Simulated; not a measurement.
# CdS (Greenockite, P6_3mc): modes against biaxial strain in the (0001) plane, that of a and b, part 2 of 2

Aim: how do the optical modes of CdS (Greenockite, P6_3mc) shift and split under this strain?

DFT LDA, scalar-relativistic, plane waves, PAW; PAW set soft_1.

So far, mean high-frequency dielectric constant: step 4 (zone-centre response at rest) 6.44; step 6 (strain 4 %) 6.58.

The database entry behind the starting cell differs from later determinations by our own check (about 0.35 % long), so it need not match the best structure at ambient conditions.

### 8. Modes of this member: biaxial strain of -4 % in the (0001) plane, that of a and b

The zone-centre modes follow for biaxial strain of -4 % in the (0001) plane, that of a and b, with the response to a field.

Input file input.yaml:

```yaml
crystal:
  lattice:
    - [3.9108901225, 0.0, 0.0]
    - [-1.9554450612, 3.3869301975, 0.0]
    - [0.0, 0.0, 6.894192828]
  atoms:
    - { symbol: S, position: [0.3333333333, 0.6666666667, 0.3662477294] }
    - { symbol: S, position: [0.6666666667, 0.3333333333, 0.8662477294] }
    - { symbol: Cd, position: [0.3333333333, 0.6666666667, 0.0087522706] }
    - { symbol: Cd, position: [0.6666666667, 0.3333333333, 0.5087522706] }
kpoints:
  mp_grid: { grid: [15, 15, 8] }
hamiltonian:
  xc: lda
  pseudopotentials: { kind: paw, paw: { folder: soft_1 }, xc_functional: pbe }
scf:
  occupations: { method: fixed }
output:
  eigenvalues: true
phonons:
  method: dfpt
  dielectric: true
  rigid_motions: translations
```

Started as:

```bash
> dft run input.yaml --threads 8 --pin off --max-ram 16384MiB --backend cpu --events-out ev --progress --plain --runs-dir out
```

Elapsed: 6 min, on 8 threads of Arm Neoverse N1, shared host; peak memory 4.8 GiB.

This step gave:

| Item | Value |
| --- | --- |
| sum-rule residual before enforcement | 5.83e-5 eV/Å² |
| miss of the charge sum rule | 0.002992 e |
| estimated error of the dielectric tensor | 0.02582 |
| estimated error of the Born charges | 0.02224 e |
| highest optical mode at the zone centre (no LO-TO term) | 326.4 cm⁻¹ |
| lowest optical zone-centre mode | 37 cm⁻¹ |
| mean high-frequency dielectric constant | 6.584 |
| largest Born charge (third of the trace) | -2.051 e |
| mean static dielectric constant | 9.235 |
| top of the zone-centre spectrum with the field | 326.4 cm⁻¹ |

Without the LO-TO term. Patterns of degenerate modes are one choice out of their space. Modes at Γ, with each element's share of the kinetic energy:

| mode | frequency (cm⁻¹) | symmetry | S % | Cd % |
| --- | --- | --- | --- | --- |
| 1 | 0.0 | acoustic | 22 | 78 |
| 2 | 0.0 | acoustic | 22 | 78 |
| 3 | 0.0 | acoustic | 22 | 78 |
| 4 | 37.0 | E2 | 18 | 82 |
| 5 | 37.0 | E2 | 18 | 82 |
| 6 | 154.3 | B1 | 2 | 98 |
| 7 | 257.1 | E1 | 78 | 22 |
| 8 | 257.1 | E1 | 78 | 22 |
| 9 | 269.5 | E2 | 82 | 18 |
| 10 | 269.5 | E2 | 82 | 18 |
| 11 | 271.2 | A1 | 78 | 22 |
| 12 | 326.4 | B1 | 98 | 2 |

Transverse modes. Infrared lines, with heights relative to the strongest:

| position (cm⁻¹) | label | relative intensity |
| --- | --- | --- |
| 37 | E2 | 0.0 |
| 154 | B1 | 0.0 |
| 257 | E1 | 100 |
| 270 | E2 | 0.0 |
| 271 | A1 | 64 |
| 326 | B1 | 0.0 |

Without the LO-TO term the lowest optical mode is real, 37.0 cm⁻¹, and the highest lies at 326.4 cm⁻¹.

The log warns of the k mesh: “the force constants stand on the 15×15×8 k-mesh, whose period is 12.28 times the interband length at k = (0.0000, 0.0000, 0.0000), direct gap 0.868 eV, under 14: take them and everything formed from them as unconverged”. So the frequencies of this run count as unconverged too.

### 9. The series together

The members are set side by side, also those not shown above.

Stress is positive in compression; energies are extrapolated to zero smearing, and E0 is that at rest; the axis is the normal of the plane; the edges not held and the atoms are relaxed in each cell. State of the crystal along the series:

| strain (%) | in-plane stress (GPa) | free strain along c (%) | E - E0 (meV/atom) | gap on mesh (eV) | ε∞ along the axis | ε∞ across the axis, mean | ε0 along the axis | ε0 across the axis, mean | largest Born charge in size, a third of the trace (e) | top mode with the field, highest of q along x, y and z (cm⁻¹) |
| --- | --- | --- | --- | --- | --- | --- | --- | --- | --- | --- |
| -4 | 4.229 | 3.848 | 24.93 | 0.868 | 6.951 | 6.401 | 9.856 | 8.924 | 2.051 | 326.4 |
| -3 | 3.154 | 2.893 | 13.96 | 0.9275 | 6.801 | 6.371 | 9.808 | 8.949 | 2.06 | 321.3 |
| -2 | 2.088 | 1.934 | 6.174 | 0.973 | 6.675 | 6.365 | 9.79 | 9.019 | 2.071 | 316.3 |
| -1 | 1.035 | 0.9686 | 1.533 | 1.006 | 6.574 | 6.379 | 9.798 | 9.131 | 2.083 | 311.4 |
| 0 | -0.00152 | 0 | 0 | 1.026 | 6.499 | 6.41 | 9.835 | 9.283 | 2.096 | 306.8 |
| 1 | -1.014 | -0.9712 | 1.519 | 1.037 | 6.449 | 6.453 | 9.908 | 9.477 | 2.113 | 302.3 |
| 2 | -1.991 | -1.954 | 6.002 | 0.9916 | 6.425 | 6.508 | 10.02 | 9.709 | 2.131 | 298 |
| 3 | -2.924 | -2.95 | 13.33 | 0.9487 | 6.425 | 6.572 | 10.16 | 9.984 | 2.151 | 293.8 |
| 4 | -3.797 | -3.981 | 23.34 | 0.9112 | 6.454 | 6.645 | 10.37 | 10.3 | 2.175 | 289.7 |

Without the LO-TO term; optical modes are counted from below at rest and tracked from member to member by their patterns, and modes that stay within 0.3 cm⁻¹ of each other stand once; labels, where given, are those at rest; the edges not held and the atoms are relaxed in each cell. Optical modes along the series:

| strain (%) | optical mode 1 E2 (cm⁻¹) | optical mode 2 B1 (cm⁻¹) | optical mode 3 A1 (cm⁻¹) | optical mode 4 E1 (cm⁻¹) | optical mode 5 E2 (cm⁻¹) | optical mode 6 B1 (cm⁻¹) |
| --- | --- | --- | --- | --- | --- | --- |
| -4 | 37 | 154.3 | 271.2 | 257.1 | 269.5 | 326.4 |
| -3 | 38.45 | 149.8 | 262.7 | 255.8 | 268.3 | 321.3 |
| -2 | 39.77 | 145.4 | 254.8 | 253.8 | 266.5 | 316.3 |
| -1 | 40.95 | 141.1 | 247.4 | 251.1 | 263.9 | 311.4 |
| 0 | 42.02 | 136.9 | 240.6 | 247.6 | 260.7 | 306.8 |
| 1 | 43 | 132.8 | 234.3 | 243.4 | 256.7 | 302.3 |
| 2 | 43.9 | 128.9 | 228.6 | 238.6 | 252.2 | 298 |
| 3 | 44.74 | 125 | 223.3 | 233.3 | 247.1 | 293.8 |
| 4 | 45.52 | 121.2 | 218.3 | 227.5 | 241.7 | 289.7 |

Value and slope at zero strain of a cubic (a lower polynomial where under five rows exist) through the rows within 2 % of rest. Slopes at rest:

| mode | frequency (cm⁻¹) | shift per percent of strain (cm⁻¹) | shift per GPa of compressive stress (cm⁻¹) |
| --- | --- | --- | --- |
| optical mode 1 E2 | 42 | 1.02 | -1 |
| optical mode 2 B1 | 136.9 | -4.12 | 4.02 |
| optical mode 3 A1 | 240.6 | -6.54 | 6.38 |
| optical mode 4 E1 | 247.6 | -3.81 | 3.71 |
| optical mode 5 E2 | 260.7 | -3.6 | 3.51 |
| optical mode 6 B1 | 306.8 | -4.58 | 4.47 |

### 10. What came out

- members: 9
- highest optical mode at the zone centre (no LO-TO term), at rest: 306.8 cm⁻¹
- biaxial modulus in the (0001) plane, that of a and b: 103 GPa
- optical mode 3 A1, shift per percent: -6.54 cm⁻¹
- optical mode 4 E1, shift per percent: -3.81 cm⁻¹
- optical mode 5 E2, shift per percent: -3.60 cm⁻¹
- optical mode 6 B1, shift per percent: -4.58 cm⁻¹

The stress changes by 1.03 GPa for each percent, a biaxial modulus of 103 GPa in the (0001) plane, that of a and b. For each percent the free edge responds with -0.97 %. The fastest shift in the table of slopes is -6.5 cm⁻¹ for each percent (optical mode 3 A1), or 6.4 cm⁻¹ for each GPa of compressive stress. For small strain, the measured shift of a line that Raman or infrared light can see, divided by its slope, estimates the stress, if the state of stress is of this kind. For infrared-active modes these slopes hold for the transverse lines; longitudinal ones carry the field and shift otherwise. With the field response the log warns that the k mesh is coarse for the force constants too, so the frequencies are to be taken as unconverged. These are harmonic frequencies at zero temperature: anharmonic shifts, linewidths and thermal expansion are left out. The PAW files were made for PBE; the program adapts parts of them to the functional of the run, but their partial waves stay those of PBE, an approximation that was not tested in this session. Only the zone centre was solved, so an instability at another wavevector cannot show here.

[Logs are printed without paths, hosts, clocks, repeated set-up lines and the standing remarks that a program may print on its own settings, such as how far it seeks lower states.]

[Hosts, paths, dates, database ids (printed as entryN), source tags and the programs' standing remarks are cut or masked in the printed files.]
